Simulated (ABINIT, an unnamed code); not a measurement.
# Cu2O (Cuprite): G0W0 on several meshes in ABINIT

How does the mesh move the gap of Cu2O (Cuprite)?

Method: LDA and many-body steps on it, plane waves, in ABINIT 10.8.3.

The database entry behind the starting cell differs from later determinations by our own check (0.1 to 0.3 % short, probably kX units), so it need not match the best structure at ambient conditions.

## (1) The structure

Symmetry: Pn-3m, No. 224, cubic system. Conventional cell: a = 4.260 Å, b = 4.260 Å, c = 4.260 Å, α = 90.00°, β = 90.00°, γ = 90.00°. Nearest to Cu lie 2 O at 1.84 Å. O has 4 Cu at 1.84 Å nearest. Farther neighbours and most contacts between anions are not listed.

The cell and positions come from the Crystallography Open Database and are kept as given unless a step says otherwise.

## (2) Empty states on the mesh, 4×4×4 mesh, 276 bands

This step: ABINIT 10.8.3; DFT, LDA, plane waves, norm-conserving pseudopotentials.

The sums over transitions need many empty states on a uniform mesh; this step solves for them.

The input, run.abi:

```
acell 3*1.0 Angstrom
rprim 
  4.260000000000 0.000000000000 0.000000000000
  0.000000000000 4.260000000000 0.000000000000
  0.000000000000 0.000000000000 4.260000000000
ntypat 2
znucl 29 8
natom 6
typat 1 1 1 1 2 2
xred 
  0.250000000000 0.250000000000 0.250000000000
  0.250000000000 0.750000000000 0.750000000000
  0.750000000000 0.750000000000 0.250000000000
  0.750000000000 0.250000000000 0.750000000000
  0.000000000000 0.000000000000 0.000000000000
  0.500000000000 0.500000000000 0.500000000000
pp_dirpath "pseudos"
pseudos "Cu.upf, O.upf"
ecut 38
ngkpt 4 4 4
nshiftk 1
shiftk 0 0 0
kptopt 1
chksymbreak 0
iscf -2
irdden 1
istwfk *1
nband 276
nbdbuf 24
tolwfr 1e-09
nstep 60
prtvol 0
indata_prefix "in"
outdata_prefix "out"
tmpdata_prefix "tmp"
```

Launch:

```sh
> OMP_NUM_THREADS=1 mpirun -n 4 abinit run.abi > log
```

Numbers of over 12 decimals in the logs are rounded to 6 here.

What it wrote:

```text
.Version 10.8.3 of ABINIT. v10.8.2 released Aug 2026.

 Symmetries : space group Pn -3 m (#224); Bravais cP (primitive cubic)
[... echo of the input left out ...]
== DATASET  1 ==================================================================
-   mpi_nproc: 4, omp_nthreads: 1 (-1 if OMP is not activated)

--- !DatasetInfo
iteration_state: {dtset: 1, }
dimensions: {natom: 6, nkpt: 10, mband: 276, nsppol: 1, nspinor: 1, nspden: 1, mpw: 5904, }
cutoff_energies: {ecut:  38.0, pawecutdg:  -1.0, }
[...]
4.06125    4.06125    4.06125    4.07980    4.07980    4.07980    4.10036    4.10036
   4.10036    4.14367    4.17839    4.17996    4.18038    4.18519    4.18562    4.18752
   4.21497    4.21855    4.22255    4.22755
 prteigrs : prtvol=0 or 1, do not print more k-points.

== END DATASET(S) ==============================================================
================================================================================

 -outvars: echo values of variables after computation  --------
            nband         276
             nkpt          10
          spgroup         224
 [... the other variables as echoed above ...]

 Calculation completed.
```

Wall time 3.2 min (4 MPI ranks of Arm Neoverse V2, shared host); peak memory 0.61 GiB; 13 min of CPU time.

This step gave:

| Item | Value |
| --- | --- |
| gap | 0.5080 eV |
| k of the valence top | 0, 0, 0 |
| k of the conduction bottom | 0, 0, 0 |
| least direct gap | 0.5080 eV |
| k points computed | 10 |
| lowest point of the top converged band, above the valence top | 102.2843 eV |

On this mesh the gap is 0.508 eV.

The density comes from a self-consistent run that is not shown.

## (3) Screening, 4×4×4 mesh, 128 bands, screening to 114.3 eV

The RPA dielectric matrix is built and inverted for each q.

This step: RPA screening on LDA, plane waves, norm-conserving pseudopotentials.

Edit run.abi of step 2 so:

```diff
@@ -24,10 +24,11 @@
 chksymbreak 0
-iscf -2
-irdden 1
 istwfk *1
-nband 276
-nbdbuf 24
-tolwfr 1e-09
-nstep 60
-prtvol 0
+occopt 1
+irdwfk 1
+optdriver 3
+nband 128
+ecuteps 4.2
+inclvkb 2
+awtr 1
+symchi 1
 indata_prefix "in"
```

What it wrote:

```text
.Version 10.8.3 of ABINIT. v10.8.2 released Aug 2026.

 Symmetries : space group Pn -3 m (#224); Bravais cP (primitive cubic)
[... echo of the input left out ...]
== DATASET  1 ==================================================================
-   mpi_nproc: 4, omp_nthreads: 1 (-1 if OMP is not activated)

--- !DatasetInfo
iteration_state: {dtset: 1, }
dimensions: {natom: 6, nkpt: 10, mband: 128, nsppol: 1, nspinor: 1, nspden: 1, mpw: 5904, }
cutoff_energies: {ecut:  38.0, pawecutdg:  -1.0, }
electrons: {nelect:   8.80000000E+01, charge:   0.00000000E+00, occopt:   1.00000000E+00, tsmear:   1.00000000E-02, }

 SCREENING: Calculation of the susceptibility and dielectric matrices

 Based on a program developped by R.W. Godby, V. Olevano, G. Onida, and L. Reining.
 Incorporated in ABINIT by V. Olevano, G.-M. Rignanese, and M. Torrent.
.Using double precision arithmetic ; gwpc =  8

[... cell and pseudopotentials left out ...]
--------------------------------------------------------------------------------

 ==== K-mesh for the wavefunctions ====
 Number of points in the irreducible wedge :    10
[... list of points left out ...]
 Together with 48 symmetry operations and time-reversal symmetry
 yields    64 points in the full Brillouin Zone.

 ==== Q-mesh for the screening function ====
 Number of points in the irreducible wedge :    10
[... list of points left out ...]
 Together with 48 symmetry operations and time-reversal symmetry
 yields    64 points in the full Brillouin Zone.

 setmesh: FFT mesh size selected  =    30x   30x   30
          total number of points  =        27000

 vcoul_init : cutoff-mode = AUXILIARY_FUNCTION
 q-points for optical limit:   1
     1)      0.000010    0.000020    0.000030

- screening: taking advantage of time-reversal symmetry
- Maximum band index for partially occupied states nbvw = 44
- Remaining bands to be divided among processors   nbcw = 84
- Number of bands treated by each node ~21

 Number of electrons calculated from density =   88.0000; Expected =   88.0000
 average of density, n =  0.168678
 r_s =    1.1228
 omega_plasma =   39.6172 [eV]

 calculating chi0 at frequencies [eV] :
  1    0.000000E+00    0.000000E+00
  2    0.000000E+00    3.961724E+01

--------------------------------------------------------------------------------
  q-point number  1        q = ( 0.000000, 0.000000, 0.000000) [r.l.u.]
--------------------------------------------------------------------------------
[... chi0 elements left out ...]
 For q-point:  0.000010 0.000020 0.000030
  dielectric constant =  11.4296
  dielectric constant without local fields =  12.0479

  Average fulfillment of the sum rule on Im[epsilon] for q-point    1 :     28.82  [%]
[... wings left out ...]
  q-point number  2        q = ( 0.250000, 0.000000, 0.000000) [r.l.u.]
--------------------------------------------------------------------------------
[... chi0 elements left out ...]
  Average fulfillment of the sum rule on Im[epsilon] for q-point    2 :     36.20  [%]

 [... 8 further q-points ...]
```

The job ended after 2.1 min (4 MPI ranks; peak memory 1.8 GiB; 8.5 min of CPU time).

Numbers from this step:

```yaml
eps_infinity_with_local_fields_on_this_mesh_along_the_program_s_q_direction: 11.43
the_same_without_local_fields: 12.05
plasma_frequency: 39.62 eV
plane_waves_in_the_screening_matrix: 203
```

Local fields lower ε∞ by 5 %.

## (4) 4×4×4

The self-energy is evaluated for the states that the input lists, and the levels follow from it, in one-shot runs by the linearised quasiparticle equation.

This step: G0W0 on LDA, plane waves, norm-conserving pseudopotentials.

Edit run.abi of step 3 so:

```diff
@@ -27,8 +27,15 @@
 irdwfk 1
-optdriver 3
+optdriver 4
 nband 128
+gwcalctyp 0
+ecutsigx 38
+symsigma 1
+nkptgw 1
+kptgw 
+  0.0000000000 0.0000000000 0.0000000000
+bdgw 
+  42 47
 ecuteps 4.2
-inclvkb 2
-awtr 1
-symchi 1
+irdscr 1
+ppmodel 1
 indata_prefix "in"
```

What it wrote:

```text
.Version 10.8.3 of ABINIT. v10.8.2 released Aug 2026.

 Symmetries : space group Pn -3 m (#224); Bravais cP (primitive cubic)
[... echo of the input left out ...]
== DATASET  1 ==================================================================
-   mpi_nproc: 4, omp_nthreads: 1 (-1 if OMP is not activated)

--- !DatasetInfo
iteration_state: {dtset: 1, }
dimensions: {natom: 6, nkpt: 10, mband: 128, nsppol: 1, nspinor: 1, nspden: 1, mpw: 5904, }
cutoff_energies: {ecut:  38.0, pawecutdg:  -1.0, }
electrons: {nelect:   8.80000000E+01, charge:   0.00000000E+00, occopt:   1.00000000E+00, tsmear:   1.00000000E-02, }

 SIGMA: Calculation of the GW corrections

 Based on a program developped by R.W. Godby, V. Olevano, G. Onida, and L. Reining.
 Incorporated in ABINIT by V. Olevano, G.-M. Rignanese, and M. Torrent.
.Using double precision arithmetic ; gwpc =  8

[... cell and pseudopotentials left out ...]
--------------------------------------------------------------------------------

 ==== K-mesh for the wavefunctions ====
 Number of points in the irreducible wedge :    10
[... list of points left out ...]
 Together with 48 symmetry operations and time-reversal symmetry
 yields    64 points in the full Brillouin Zone.

 ==== Q-mesh for screening function ====
 Number of points in the irreducible wedge :    10
[... list of points left out ...]
 Together with 48 symmetry operations and time-reversal symmetry
 yields    64 points in the full Brillouin Zone.

 vcoul_init : cutoff-mode = AUXILIARY_FUNCTION
 q-points for optical limit:   1
     1)      0.000010    0.000020    0.000030
 setmesh: FFT mesh size selected  =    48x   48x   48
          total number of points  =       110592

 Number of electrons calculated from density =   88.0000; Expected =   88.0000
 average of density, n =  0.168678
 r_s =    1.1228
 omega_plasma =   39.6172 [eV]

 === KS Band Gaps ===
  >>>> For spin  1
   Minimum direct gap =   0.5079 [eV], located at k-point      :   0.0000  0.0000  0.0000
   Fundamental gap    =   0.5079 [eV], Top of valence bands at :   0.0000  0.0000  0.0000
                                       Bottom of conduction at :   0.0000  0.0000  0.0000
 SIGMA fundamental parameters:
 PLASMON POLE MODEL  1
 number of plane-waves for SigmaX                 5743
 number of plane-waves for SigmaC and W            203
 number of plane-waves for wavefunctions          5743
 number of bands                                   128
 number of independent spin polarizations            1
 number of spinorial components                      1
 number of k-points in IBZ                          10
 number of q-points in IBZ                          10
 number of symmetry operations                      48
 number of k-points in BZ                           64
 number of q-points in BZ                           64
 number of frequencies for dSigma/dE                 9
 frequency step for dSigma/dE [eV]                0.25
 number of omega for Sigma on real axis              0
 max omega for Sigma on real axis  [eV]           0.00
 zcut for avoiding poles [eV]                     0.10

 EPSILON^-1 parameters (SCR file):
 dimension of the eps^-1 matrix on file            203
 dimension of the eps^-1 matrix used               203
 number of plane-waves for wavefunctions          5743
 number of bands                                   128
 number of q-points in IBZ                          10
 number of frequencies                               2
 number of real frequencies                          1
 number of imag frequencies                          1

 matrix elements of self-energy operator (all in [eV])

 Perturbative Calculation

--- !SelfEnergy_ee
iteration_state: {dtset: 1, }
kpoint     : [   0.000,    0.000,    0.000, ]
spin       : 1
KS_gap     :    0.508
QP_gap     :    1.342
Delta_QP_KS:    0.834
data: !SigmaeeData |
     Band     E0 <VxcDFT>   SigX SigC(E0)      Z dSigC/dE  Sig(E)    E-E0       E
       42   5.725 -29.288 -35.274   6.129   0.747  -0.339 -29.182   0.107   5.831
       43   5.725 -29.288 -35.274   6.129   0.747  -0.339 -29.182   0.107   5.831
       44   5.725 -29.288 -35.274   6.129   0.747  -0.339 -29.182   0.107   5.831
       45   6.232 -27.936 -25.506  -1.186   0.756  -0.323 -26.995   0.941   7.173
       46   6.919 -10.402  -6.506  -3.366   0.820  -0.219  -9.967   0.435   7.353
       47   6.919 -10.402  -6.506  -3.366   0.820  -0.219  -9.967   0.435   7.353

== END DATASET(S) ==============================================================
================================================================================

 -outvars: echo values of variables after computation  --------
           etotal      0.0000000000E+00
            nband         128
             nkpt          10
          spgroup         224
 [... the other variables as echoed above ...]

 Calculation completed.
```

The job ended after 6.8 s (4 MPI ranks; peak memory 1.6 GiB).

Numbers from this step:

```yaml
g0w0_gap_on_the_points_computed: 1.342 eV
starting_gap_on_the_mesh: 0.5080 eV
k_of_the_valence_top: 0, 0, 0
k_of_the_conduction_bottom: 0, 0, 0
z_at_the_valence_top: 0.747
z_at_the_conduction_bottom: 0.756
least_direct_g0w0_gap_on_the_computed_points: 1.342 eV
```

The gap on the mesh goes from 0.51 eV to 1.34 eV, a correction of +0.83 eV.

## (5) Empty states on the mesh, 2×2×2 mesh, 140 bands

This step: DFT, LDA, plane waves, norm-conserving pseudopotentials.

Edit run.abi of step 4 so:

```diff
@@ -19,3 +19,3 @@
 ecut 38
-ngkpt 4 4 4
+ngkpt 2 2 2
 nshiftk 1
@@ -24,18 +24,10 @@
 chksymbreak 0
+iscf -2
+irdden 1
 istwfk *1
-occopt 1
-irdwfk 1
-optdriver 4
-nband 128
-gwcalctyp 0
-ecutsigx 38
-symsigma 1
-nkptgw 1
-kptgw 
-  0.0000000000 0.0000000000 0.0000000000
-bdgw 
-  42 47
-ecuteps 4.2
-irdscr 1
-ppmodel 1
+nband 140
+nbdbuf 12
+tolwfr 1e-09
+nstep 60
+prtvol 0
 indata_prefix "in"
```

What it wrote:

```text
.Version 10.8.3 of ABINIT. v10.8.2 released Aug 2026.

 Symmetries : space group Pn -3 m (#224); Bravais cP (primitive cubic)
[... echo of the input left out ...]
== DATASET  1 ==================================================================
-   mpi_nproc: 4, omp_nthreads: 1 (-1 if OMP is not activated)

--- !DatasetInfo
iteration_state: {dtset: 1, }
dimensions: {natom: 6, nkpt: 4, mband: 140, nsppol: 1, nspinor: 1, nspden: 1, mpw: 5904, }
cutoff_energies: {ecut:  38.0, pawecutdg:  -1.0, }
[...]
2.12638    2.12638    2.12638    2.15055    2.15055    2.15055    2.25269    2.29238
   2.29238    2.32053    2.32053    2.32053    2.40815    2.40815    2.40815    2.50474
   2.50479    2.53463    2.53474    2.53696
 prteigrs : prtvol=0 or 1, do not print more k-points.

== END DATASET(S) ==============================================================
================================================================================

 -outvars: echo values of variables after computation  --------
            nband         140
             nkpt           4
          spgroup         224
 [... the other variables as echoed above ...]

 Calculation completed.
```

Elapsed: 23 s, on 4 MPI ranks; peak memory 0.36 GiB; 92 s of CPU time.

This step gave:

* gap: 0.5080 eV
* k of the valence top: 0, 0, 0
* k of the conduction bottom: 0, 0, 0
* least direct gap: 0.5080 eV
* k points computed: 4
* lowest point of the top converged band, above the valence top: 53.0587 eV

On this mesh the gap is 0.508 eV.

## (6) Screening, 2×2×2 mesh, 128 bands, screening to 114.3 eV

This step: RPA screening on LDA, plane waves, norm-conserving pseudopotentials.

Edit run.abi of step 5 so:

```diff
@@ -24,10 +24,11 @@
 chksymbreak 0
-iscf -2
-irdden 1
 istwfk *1
-nband 140
-nbdbuf 12
-tolwfr 1e-09
-nstep 60
-prtvol 0
+occopt 1
+irdwfk 1
+optdriver 3
+nband 128
+ecuteps 4.2
+inclvkb 2
+awtr 1
+symchi 1
 indata_prefix "in"
```

What it wrote:

```text
.Version 10.8.3 of ABINIT. v10.8.2 released Aug 2026.

 Symmetries : space group Pn -3 m (#224); Bravais cP (primitive cubic)
[... echo of the input left out ...]
== DATASET  1 ==================================================================
-   mpi_nproc: 4, omp_nthreads: 1 (-1 if OMP is not activated)

--- !DatasetInfo
iteration_state: {dtset: 1, }
dimensions: {natom: 6, nkpt: 4, mband: 128, nsppol: 1, nspinor: 1, nspden: 1, mpw: 5904, }
cutoff_energies: {ecut:  38.0, pawecutdg:  -1.0, }
electrons: {nelect:   8.80000000E+01, charge:   0.00000000E+00, occopt:   1.00000000E+00, tsmear:   1.00000000E-02, }

 SCREENING: Calculation of the susceptibility and dielectric matrices

 Based on a program developped by R.W. Godby, V. Olevano, G. Onida, and L. Reining.
 Incorporated in ABINIT by V. Olevano, G.-M. Rignanese, and M. Torrent.
.Using double precision arithmetic ; gwpc =  8

[... cell and pseudopotentials left out ...]
--------------------------------------------------------------------------------

 ==== K-mesh for the wavefunctions ====
 Number of points in the irreducible wedge :     4
[... list of points left out ...]
 Together with 48 symmetry operations and time-reversal symmetry
 yields     8 points in the full Brillouin Zone.

 ==== Q-mesh for the screening function ====
 Number of points in the irreducible wedge :     4
[... list of points left out ...]
 Together with 48 symmetry operations and time-reversal symmetry
 yields     8 points in the full Brillouin Zone.

 setmesh: FFT mesh size selected  =    30x   30x   30
          total number of points  =        27000

 vcoul_init : cutoff-mode = AUXILIARY_FUNCTION
 q-points for optical limit:   1
     1)      0.000010    0.000020    0.000030

- screening: taking advantage of time-reversal symmetry
- Maximum band index for partially occupied states nbvw = 44
- Remaining bands to be divided among processors   nbcw = 84
- Number of bands treated by each node ~21

 Number of electrons calculated from density =   88.0000; Expected =   88.0000
 average of density, n =  0.168678
 r_s =    1.1228
 omega_plasma =   39.6172 [eV]

 calculating chi0 at frequencies [eV] :
  1    0.000000E+00    0.000000E+00
  2    0.000000E+00    3.961724E+01

--------------------------------------------------------------------------------
  q-point number  1        q = ( 0.000000, 0.000000, 0.000000) [r.l.u.]
--------------------------------------------------------------------------------
[... chi0 elements left out ...]
 For q-point:  0.000010 0.000020 0.000030
  dielectric constant =  30.9004
  dielectric constant without local fields =  32.6643

  Average fulfillment of the sum rule on Im[epsilon] for q-point    1 :     28.69  [%]
[... wings left out ...]
  q-point number  2        q = ( 0.500000, 0.000000, 0.000000) [r.l.u.]
--------------------------------------------------------------------------------
[... chi0 elements left out ...]
  Average fulfillment of the sum rule on Im[epsilon] for q-point    2 :     32.99  [%]

 [... 2 further q-points ...]
```

Wall time 23 s (4 MPI ranks); peak memory 0.99 GiB.

This step gave:

| Property | Result |
| --- | --- |
| ε∞ with local fields, on this mesh, along the program's q direction | 30.90 |
| the same without local fields | 32.66 |
| plasma frequency | 39.62 eV |
| plane waves in the screening matrix | 203 |

(Continued in part 2 of 2.)

[Paths, hosts, dates, memory and timing lines, banners, echoed tables and standing remarks are left out of the program output.]

[Logs are printed without paths, hosts, clocks, repeated set-up lines and the standing remarks that a program may print on its own settings, such as how far it seeks lower states.]

[Runs of the session that timed out or met a known fault of the program may be left out.]

[Hosts, paths, dates, database ids (printed as entryN), source tags and the programs' standing remarks are cut or masked in the printed files.]

[G0W0 gaps are taken among the corrected bands and points alone; a level outside them can change the order at an edge.]

[Where the unnamed code stands beside ABINIT at settings called matched, ABINIT's density can come from a denser mesh and the files from another edition; pairs whose starting gaps differed by over 0.03 eV were left out, so agreement reads better than it is.]
